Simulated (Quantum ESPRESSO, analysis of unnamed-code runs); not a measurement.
**BP (F-43m):H_P (0), modes by finite differences (Quantum ESPRESSO)**

Aim: the highest vibrational modes at H_P in BP (F-43m), charge 0, from forces under small displacements. Model: a cell of 32 host atoms with 1 P taken out and 1 H put in.

Main program and level: Quantum ESPRESSO 7.5; Quantum ESPRESSO plane-wave DFT, PBE, GBRV 1.5 PBE potentials; relaxation and finite-displacement force constants of a defect supercell.

### 1. Starting point

The cell holds 32 atoms: 16 B, 15 P and 1 H. Cell: a = 7.875 Å, b = 7.875 Å, c = 7.875 Å, α = 109.5°, β = 109.5°, γ = 109.5°. It derives from BP. Nearest the centre at fractional (0.500, 0.500, 0.750): H27 at 0.02 Å, B12 at 1.96 Å, B11 at 1.97 Å, B15 at 1.97 Å, B6 at 1.97 Å, P24 at 3.19 Å, P29 at 3.20 Å, P23 at 3.21 Å.

The host's cell was relaxed beforehand at this level; the supercell's shortest repeat is 7.9 Å, and it is sampled at the zone centre.

### 2. Relaxation

Harmonic modes want a structure without forces; the start is slightly displaced and has no symmetry.

Contents of pw.in:

```
&CONTROL
  calculation = 'relax'
  prefix = 'pwscf'
  outdir = './tmp'
  pseudo_dir = './pseudo'
  tprnfor = .true.
  disk_io = 'low'
  nstep = 90
  forc_conv_thr = 0.00047
  etot_conv_thr = 0.0001
/
&SYSTEM
  ibrav = 0
  nat = 32
  ntyp = 3
  ecutwfc = 45
  ecutrho = 360
  nbnd = 70
  occupations = 'smearing'
  smearing = 'fd'
  degauss = 0.00073499
  nosym = .true.
/
&ELECTRONS
  conv_thr = 3d-08
  electron_maxstep = 100
  mixing_beta = 0.5
/
&IONS
  ion_dynamics = 'bfgs'
/
ATOMIC_SPECIES
B     10.8100 b_pbe_v1.4.uspp.F.UPF
P     30.9738 p_pbe_v1.5.uspp.F.UPF
H      1.0080 h_pbe_v1.4.uspp.F.UPF
CELL_PARAMETERS angstrom
  -4.5466804872    4.5466804872   -4.5466804872
   4.5466804872    4.5466804872    4.5466804872
   4.5466804872   -4.5466804872   -4.5466804872
ATOMIC_POSITIONS crystal
B      0.0009450027    0.0004948264    0.0004542347
B      0.0008857711    0.2477809152    0.7501666953
B      0.0030226807    0.5023099691    0.5009111320
B      0.0002193167    0.7497845139    0.2483877877
B      0.2485133942   -0.0013609717    0.7502221391
B      0.2485375064    0.2489295850    0.5019018033
B      0.2509108799    0.4947366648    0.2499018718
B      0.2474618117    0.7475214814   -0.0008352613
B      0.5038431809   -0.0000497833    0.5044101034
B      0.4997330856    0.2490313914    0.2489244870
B      0.5008260408    0.4966878764   -0.0009099221
B      0.5030820837    0.7504157891    0.7499978513
B      0.7524215309    0.0014052035    0.2509090347
B      0.7500770051    0.2499979582   -0.0002894701
B      0.7478841434    0.4981048004    0.7457377488
B      0.7512207181    0.7488654987    0.4972510186
P      0.0020424079    0.0022416566    0.7476844698
P     -0.0008283626    0.2481446255    0.4970704256
P      0.0012362221    0.5008150916    0.2497983175
P      0.0034874644    0.7534735839    0.0022152037
P      0.2490258124   -0.0004291630    0.5001251521
P      0.2493680462    0.2470860673    0.2483652933
P      0.2540723388    0.5033716673    0.0036657926
P      0.2543537091    0.7497562965    0.7519757999
P      0.4977660044   -0.0009245044    0.2471624603
P      0.5000682297    0.2505974532    0.0017451960
H      0.5032191964    0.5021004346    0.7502933396
P      0.5007808326    0.7500806776    0.4996982800
P      0.7481812902   -0.0021631463   -0.0003064259
P      0.7508462866    0.2511918804    0.7481909829
P      0.7516631649    0.5010627051    0.5005208073
P      0.7490287718    0.7517266335    0.2507732191
K_POINTS gamma
```

Launch:

```
$ OMP_NUM_THREADS=1 mpirun -n 4 pw.x -in pw.in > pw.out
```

Log:

```text
[shortened: banners, details of potentials and solvers, and blank lines are left out]
     gamma-point specific algorithms are used
     bravais-lattice index     =            0
     lattice parameter (alat)  =      14.8817  a.u.
     unit-cell volume          =    2537.1135 (a.u.)^3
     number of atoms/cell      =           32
     number of atomic types    =            3
     number of electrons       =       124.00
     number of Kohn-Sham states=           70
     kinetic-energy cutoff     =      45.0000  Ry
     charge density cutoff     =     360.0000  Ry
     scf convergence threshold =      3.0E-08
     mixing beta               =       0.5000
     number of iterations used =            8  plain     mixing
     energy convergence thresh.=      1.0E-04
     force convergence thresh. =      4.7E-04
     Exchange-correlation=  SLA  PW   PBX  PBC
                           (   1   4   3   4   0   0   0)
     nstep                     =           90
     crystal axes: (cart. coord. in units of alat)
               a(1) = (  -0.577350   0.577350  -0.577350 )
               a(2) = (   0.577350   0.577350   0.577350 )
               a(3) = (   0.577350  -0.577350  -0.577350 )
     PseudoPot. # 1 for B  read from file:
     b_pbe_v1.4.uspp.F.UPF
     Pseudo is Ultrasoft + core correction, Zval =  3.0
     PseudoPot. # 2 for P  read from file:
     p_pbe_v1.5.uspp.F.UPF
     Pseudo is Ultrasoft + core correction, Zval =  5.0
[...]
PseudoPot. # 3 for H  read from file:
     h_pbe_v1.4.uspp.F.UPF
     Pseudo is Ultrasoft, Zval =  1.0
     atomic species   valence    mass     pseudopotential
     B                 3.00    10.81000     B ( 1.00)
     P                 5.00    30.97380     P ( 1.00)
     H                 1.00     1.00800     H ( 1.00)
     No symmetry found
     site n.     atom                  positions (alat units)
         1        B      tau(   1) = (   0.0000023   0.0005690  -0.0005222  )
         2        B      tau(   2) = (   0.5756539  -0.2895412  -0.2905640  )
         3        B      tau(   3) = (   0.5774648   0.0025528  -0.0009375  )
         4        B      tau(   4) = (   0.5761684   0.2896082   0.2893549  )
[...]
number of k points=     1  Fermi-Dirac smearing, width (Ry)=  0.0007
                       cart. coord. in units 2pi/alat
        k(    1) = (   0.0000000   0.0000000   0.0000000), wk =   2.0000000
     Dense  grid:   146148 G-vectors     FFT dimensions: (  90,  90,  90)
     Smooth grid:    51713 G-vectors     FFT dimensions: (  64,  64,  64)
     starting charge     123.9931, renormalised to     124.0000
     Self-consistent Calculation
     iteration #  1     ecut=    45.00 Ry     beta= 0.50
     total energy              =    -336.16501941 Ry
     estimated scf accuracy    <       2.22444522 Ry
     iteration #  2     ecut=    45.00 Ry     beta= 0.50
     total energy              =    -336.23731275 Ry
     estimated scf accuracy    <       0.69331861 Ry
     iteration #  3     ecut=    45.00 Ry     beta= 0.50
     total energy              =    -336.38886954 Ry
     estimated scf accuracy    <       0.85918358 Ry
[...]
estimated scf accuracy    <       0.01557873 Ry
[... 270 further cycles ...]
     iteration #  5     ecut=    45.00 Ry     beta= 0.50
     total energy              =    -336.68719893 Ry
     estimated scf accuracy    <       0.00000001 Ry
     iteration #  6     ecut=    45.00 Ry     beta= 0.50
     total energy              =    -336.68719893 Ry
     estimated scf accuracy    <          8.6E-10 Ry
     iteration #  7     ecut=    45.00 Ry     beta= 0.50
     End of self-consistent calculation
          k = 0.0000 0.0000 0.0000 (  6444 PWs)   bands (ev):
    -6.7589  -4.2130  -4.2124  -4.1685  -4.1041  -4.0967  -4.0956  -4.0044
    -4.0039  -3.9290  -3.9284  -3.8894  -2.6246  -2.0715  -2.0713   0.0504
     0.1353   0.1355   0.7415   1.8306   1.8319   1.9587   2.0538   2.0686
     2.0690   2.1403   2.1405   2.3495   2.5059   2.5067   3.0632   3.1099
[...]
the Fermi energy is     9.4417 ev
!    total energy              =    -336.68719893 Ry
     estimated scf accuracy    <          2.5E-10 Ry
     smearing contrib. (-TS)   =       0.00000000 Ry
     internal energy E=F+TS    =    -336.68719893 Ry
     The total energy is F=E-TS. E is the sum of the following terms:
     one-electron contribution =      85.63606108 Ry
     hartree contribution      =      26.42007804 Ry
     xc contribution           =    -138.45376356 Ry
     ewald contribution        =    -310.28957448 Ry
     convergence has been achieved in   7 iterations
     Forces acting on atoms (cartesian axes, Ry/au):
     atom    1 type  1   force =     0.00017611   -0.00003777    0.00013548
     atom    2 type  1   force =    -0.00029822   -0.00025579   -0.00008741
     atom    3 type  1   force =     0.00019063   -0.00006015    0.00046161
     atom    4 type  1   force =     0.00036601   -0.00000835    0.00015397
[...]
Total force =     0.002192     Total SCF correction =     0.000031
     Energy error            =      1.0E-05 Ry
     Gradient error          =      7.1E-04 Ry/Bohr
     number of scf cycles    =  29
     number of bfgs steps    =  28
     energy             old  =    -336.6871885064 Ry
     energy             new  =    -336.6871989328 Ry
     CASE: energy            _new < energy            _old
     new trust radius        =       0.0027231769 bohr
     new conv_thr            =       0.0000000003 Ry
ATOMIC_POSITIONS (crystal)
B               -0.0000880467       -0.0020060995        0.0015159804
B                0.0013325774        0.2537547561        0.7499258794
B                0.0014041397        0.4997555461        0.5037954206
B               -0.0000502572        0.7512131816        0.2480891936
[...]
Self-consistent Calculation
     iteration #  1     ecut=    45.00 Ry     beta= 0.50
     total energy              =    -336.68720491 Ry
     estimated scf accuracy    <       0.00000326 Ry
     iteration #  2     ecut=    45.00 Ry     beta= 0.50
     total energy              =    -336.68720538 Ry
     estimated scf accuracy    <       0.00000075 Ry
     iteration #  3     ecut=    45.00 Ry     beta= 0.50
     total energy              =    -336.68720554 Ry
     estimated scf accuracy    <       0.00000011 Ry
[...]
estimated scf accuracy    <       0.00000002 Ry
     iteration #  5     ecut=    45.00 Ry     beta= 0.50
     total energy              =    -336.68720558 Ry
     estimated scf accuracy    <       0.00000001 Ry
     iteration #  6     ecut=    45.00 Ry     beta= 0.50
     total energy              =    -336.68720558 Ry
     estimated scf accuracy    <          7.6E-10 Ry
     iteration #  7     ecut=    45.00 Ry     beta= 0.50
     End of self-consistent calculation
          k = 0.0000 0.0000 0.0000 (  6444 PWs)   bands (ev):
    -6.7590  -4.2134  -4.2131  -4.1693  -4.1030  -4.0969  -4.0965  -4.0044
    -4.0032  -3.9289  -3.9286  -3.8884  -2.6243  -2.0716  -2.0714   0.0503
     0.1353   0.1356   0.7414   1.8301   1.8309   1.9592   2.0535   2.0689
     2.0695   2.1400   2.1406   2.3498   2.5059   2.5067   3.0627   3.1099
[...]
the Fermi energy is     9.4420 ev
!    total energy              =    -336.68720558 Ry
     estimated scf accuracy    <          9.9E-11 Ry
     smearing contrib. (-TS)   =       0.00000000 Ry
     internal energy E=F+TS    =    -336.68720558 Ry
     The total energy is F=E-TS. E is the sum of the following terms:
     one-electron contribution =      85.63712546 Ry
     hartree contribution      =      26.41955195 Ry
     xc contribution           =    -138.45379170 Ry
     ewald contribution        =    -310.29009129 Ry
     convergence has been achieved in   7 iterations
     Forces acting on atoms (cartesian axes, Ry/au):
     atom    1 type  1   force =    -0.00008190    0.00004185    0.00015995
     atom    2 type  1   force =    -0.00016843   -0.00028011   -0.00010845
     atom    3 type  1   force =     0.00013377   -0.00000028    0.00025398
     atom    4 type  1   force =     0.00019146   -0.00001549    0.00016865
[...]
Total force =     0.001552     Total SCF correction =     0.000019
     Energy error            =      6.7E-06 Ry
     Gradient error          =      4.6E-04 Ry/Bohr
     bfgs converged in  30 scf cycles and  29 bfgs steps
     (criteria: energy <  1.0E-04 Ry, force <  4.7E-04 Ry/Bohr)
     End of BFGS Geometry Optimization
     Final energy             =    -336.6872055847 Ry
Begin final coordinates
ATOMIC_POSITIONS (crystal)
B               -0.0000880467       -0.0020060995        0.0015159804
B                0.0013325774        0.2537547561        0.7499258794
B                0.0014041397        0.4997555461        0.5037954206
B               -0.0000502572        0.7512131816        0.2480891936
[...]
End final coordinates
   JOB DONE.
```

Elapsed: 3.7 min, on 4 MPI ranks of Arm Neoverse V1, shared host; peak memory 0.88 GiB; 15 min of CPU time.

Relaxation path (22 of 30):

| step | energy less that of the first step (eV) |
| --- | --- |
| 0 | 0.0000 |
| 1 | -0.3779 |
| 3 | -0.6315 |
| 4 | -0.7396 |
| 6 | -1.0636 |
| 7 | -1.3734 |
| 8 | -1.7653 |
| 10 | -2.4607 |
| 11 | -2.7326 |
| 12 | -2.9452 |
| 14 | -3.1882 |
| 15 | -3.2539 |
| 17 | -3.3292 |
| 18 | -3.3425 |
| 19 | -3.3495 |
| 21 | -3.3619 |
| 22 | -3.3655 |
| 23 | -3.3676 |
| 25 | -3.3711 |
| 26 | -3.3717 |
| 28 | -3.3721 |
| 29 | -3.3722 |

The atoms that moved most (Å):

| atom | dx | dy | dz | length |
| --- | --- | --- | --- | --- |
| H27 | -0.436 | 0.416 | -0.433 | 0.742 |
| B12 | 0.247 | 0.229 | 0.248 | 0.418 |
| B6 | -0.256 | -0.216 | 0.242 | 0.413 |
| B11 | 0.256 | -0.228 | -0.229 | 0.413 |
| B7 | 0.047 | -0.002 | 0.049 | 0.068 |
| P17 | 0.031 | -0.038 | 0.012 | 0.051 |
| B13 | 0.021 | -0.035 | 0.029 | 0.050 |
| P24 | 0.018 | -0.021 | 0.038 | 0.047 |

Final coordinates:

```
CELL_PARAMETERS angstrom
-4.54668 4.54668 -4.54668
4.54668 4.54668 4.54668
4.54668 -4.54668 -4.54668
ATOMIC_POSITIONS crystal
B 0.99991 0.99799 0.00152
B 0.00133 0.25375 0.74993
B 0.00140 0.49976 0.50380
B 0.99995 0.75121 0.24809
B 0.24524 0.99969 0.74987
B 0.19810 0.19704 0.44715
B 0.24527 0.49972 0.24966
B 0.24746 0.74581 0.99584
B 0.50157 0.00159 0.50317
B 0.50175 0.25307 0.25177
B 0.50096 0.49982 0.05250
B 0.50095 0.80271 0.74990
B 0.74545 0.99990 0.25007
B 0.74814 0.24813 0.99645
B 0.74778 0.49983 0.75000
B 0.74823 0.74638 0.49822
P 0.99657 0.00147 0.74985
P 0.99826 0.25023 0.50037
P 0.99665 0.49961 0.25152
P 0.99982 0.74873 0.99886
P 0.25277 0.99952 0.50348
P 0.25289 0.25339 0.24968
P 0.24788 0.49977 0.99944
P 0.24781 0.74941 0.74981
P 0.49496 0.99798 0.24810
P 0.49913 0.24590 0.99632
H 0.59660 0.49992 0.75001
P 0.49915 0.74614 0.49593
P 0.75315 0.00008 0.00383
P 0.75073 0.25077 0.74989
P 0.75086 0.49981 0.50096
P 0.75319 0.75364 0.25016
```

From the first step to the last the energy fell by 3.372 eV, and the largest move was 0.74 Å (H27).

### 3. Displaced atoms

Forces at +u and −u give one row of force constants by a central difference; the threshold is tighter, since small differences of forces are read.

5 atoms, the light atom and those nearest to it (B15, P20, H27, P30 and P31) are moved by ±0.015 Å along x, y and z, one at a time: 30 runs. The first:

Contents of pw.in:

```
&CONTROL
  calculation = 'scf'
  prefix = 'pwscf'
  outdir = './tmp'
  pseudo_dir = './pseudo'
  tprnfor = .true.
  disk_io = 'low'
/
&SYSTEM
  ibrav = 0
  nat = 32
  ntyp = 3
  ecutwfc = 45
  ecutrho = 360
  nbnd = 70
  occupations = 'smearing'
  smearing = 'fd'
  degauss = 0.00073499
  nosym = .true.
/
&ELECTRONS
  conv_thr = 6d-10
  electron_maxstep = 100
  mixing_beta = 0.5
  startingpot = 'file'
  startingwfc = 'file'
/
ATOMIC_SPECIES
B     10.8100 b_pbe_v1.4.uspp.F.UPF
P     30.9738 p_pbe_v1.5.uspp.F.UPF
H      1.0080 h_pbe_v1.4.uspp.F.UPF
CELL_PARAMETERS angstrom
  -4.5466804872    4.5466804872   -4.5466804872
   4.5466804872    4.5466804872    4.5466804872
   4.5466804872   -4.5466804872   -4.5466804872
ATOMIC_POSITIONS crystal
B     -0.0000880467   -0.0020060995    0.0015159804
B      0.0013325774    0.2537547561    0.7499258794
[... 3 atom lines left out ...]
B      0.1981013603    0.1970357523    0.4471461326
[... 4 atom lines left out ...]
B      0.5009639771    0.4998231477    0.0524992700
B      0.5009536206    0.8027117608    0.7498975052
[... 2 atom lines left out ...]
B      0.7477753959    0.5014841089    0.7516499652
[... 4 atom lines left out ...]
P     -0.0001799238    0.7487304192   -0.0011364191
[... 6 atom lines left out ...]
H      0.5966048707    0.4999163464    0.7500127363
[... 4 atom lines left out ...]
P      0.7531924452    0.7536395762    0.2501640631
K_POINTS gamma
```

Log:

```text
[shortened: banners, details of potentials and solvers, and blank lines are left out]
[banner, memory and clock lines left out]
     gamma-point specific algorithms are used
     bravais-lattice index     =            0
     lattice parameter (alat)  =      14.8817  a.u.
     unit-cell volume          =    2537.1135 (a.u.)^3
     number of atoms/cell      =           32
     number of atomic types    =            3
     number of electrons       =       124.00
     number of Kohn-Sham states=           70
     kinetic-energy cutoff     =      45.0000  Ry
     charge density cutoff     =     360.0000  Ry
     scf convergence threshold =      6.0E-10
     mixing beta               =       0.5000
     number of iterations used =            8  plain     mixing
     Exchange-correlation=  SLA  PW   PBX  PBC
                           (   1   4   3   4   0   0   0)
     crystal axes: (cart. coord. in units of alat)
               a(1) = (  -0.577350   0.577350  -0.577350 )
[...]
The initial density is read from file :
     ./tmp/pwscf.save/charge-density
     Self-consistent Calculation
     iteration #  1     ecut=    45.00 Ry     beta= 0.50
     total energy              =    -336.68627102 Ry
     estimated scf accuracy    <       0.00260775 Ry
     iteration #  2     ecut=    45.00 Ry     beta= 0.50
[...]
total energy              =    -336.68701424 Ry
     estimated scf accuracy    <          2.2E-09 Ry
     iteration # 10     ecut=    45.00 Ry     beta= 0.50
[...]
k = 0.0000 0.0000 0.0000 (  6444 PWs)   bands (ev):
    -6.7584  -4.2134  -4.2130  -4.1688  -4.1021  -4.0963  -4.0948  -4.0050
[...]
the Fermi energy is     9.4467 ev
!    total energy              =    -336.68701424 Ry
     estimated scf accuracy    <          5.1E-10 Ry
[...]
convergence has been achieved in  10 iterations
     Forces acting on atoms (cartesian axes, Ry/au):
     atom    1 type  1   force =     0.00009355    0.00034581   -0.00003301
[...]
Total force =     0.016935     Total SCF correction =     0.000045
```

It took 7.9 s on 4 MPI ranks; peak memory 0.82 GiB; 31 s of CPU time.

Force on H27 when it is itself moved (eV/Å):

| move | Fx | Fy | Fz |
| --- | --- | --- | --- |
| −x | 0.1438 | -0.1059 | 0.1069 |
| +x | -0.1412 | 0.0982 | -0.0974 |
| −y | -0.0989 | 0.1404 | -0.0973 |
| +y | 0.1051 | -0.1443 | 0.1068 |
| −z | 0.1053 | -0.1059 | 0.1454 |
| +z | -0.0990 | 0.0982 | -0.1396 |

The 30 runs took 4.1 min together.

### 4. The modes

The force constants among the moved atoms are symmetrised, corrected on the diagonal by the sum over all atoms, weighted by the masses and diagonalised.

Frequencies (cm⁻¹): 301, 301, 348, 422, 422, 427, 456, 463, 464, 575, 674, 674, 913, 913, 2603.

The highest, neighbours within 1.3 cm⁻¹ together:

| mode (cm⁻¹) | modes | mostly on | share |
| --- | --- | --- | --- |
| 2603 | 1 | H27 | 0.92 |
| 913 | 2 | H27 | 0.76 |
| 674 | 2 | B15 | 0.56 |
| 575 | 1 | B15 | 0.60 |
| 463 | 2 | 3 P atoms | 1.00 |
| 456 | 1 | 3 P atoms | 1.00 |
| 427 | 1 | 3 P atoms | 1.00 |
| 422 | 2 | 3 P atoms | 0.98 |

With one mass changed (modes that lie mostly on that atom and can be followed):

| atom | new mass (u) | mode (cm⁻¹) | with the new mass (cm⁻¹) | old over new |
| --- | --- | --- | --- | --- |
| H27 | 2.014 | 2603 | 1918 | 1.357 |
| H27 | 2.014 | 913 | 770 | 1.185 |
| H27 | 2.014 | 913 | 770 | 1.186 |

### 5. Summary of results

| Item | Value |
| --- | --- |
| atoms displaced | 5 |
| highest modes | 2603, 913 (2 modes), 674 (2 modes), 575 cm⁻¹ |
| highest mode lies on | H27, share 0.92 |

What this shows: The highest mode lies at 2603 cm⁻¹, with a share of 0.92 on H27. In the relaxed cell the nearest neighbours of H27 are B15 at 1.19 Å, P20 at 2.63 Å and P30 at 2.63 Å. Whether the electrons beyond those of H⁺ bind to the hydrogen or fill the cell's lowest conduction state wasn't tested here. A mass of 2.01 u on H27 moves the 2603 cm⁻¹ mode to 1918 cm⁻¹, a ratio of 1.357 against 1.414 for the atom alone on a fixed wall. The host's spectrum isn't part of this session; modes inside it are discrete here only because the other atoms are held. The runs told in this session's steps took 7.8 min of wall time together, on 4 MPI ranks. Limits: harmonic modes at zero temperature, one cell at the zone centre, and PBE's own bond lengths, which move frequencies by a few per cent; hydrogen in a bridge or a short hydrogen bond is strongly anharmonic, and modes on the outer displaced atoms depend on the cut.

[Logs are printed without paths, hosts, clocks, repeated set-up lines and the standing remarks that a program may print on its own settings, such as how far it seeks lower states.]

[Hosts, paths, dates, database ids (printed as entryN), source tags and the programs' standing remarks are cut or masked in the printed files.]
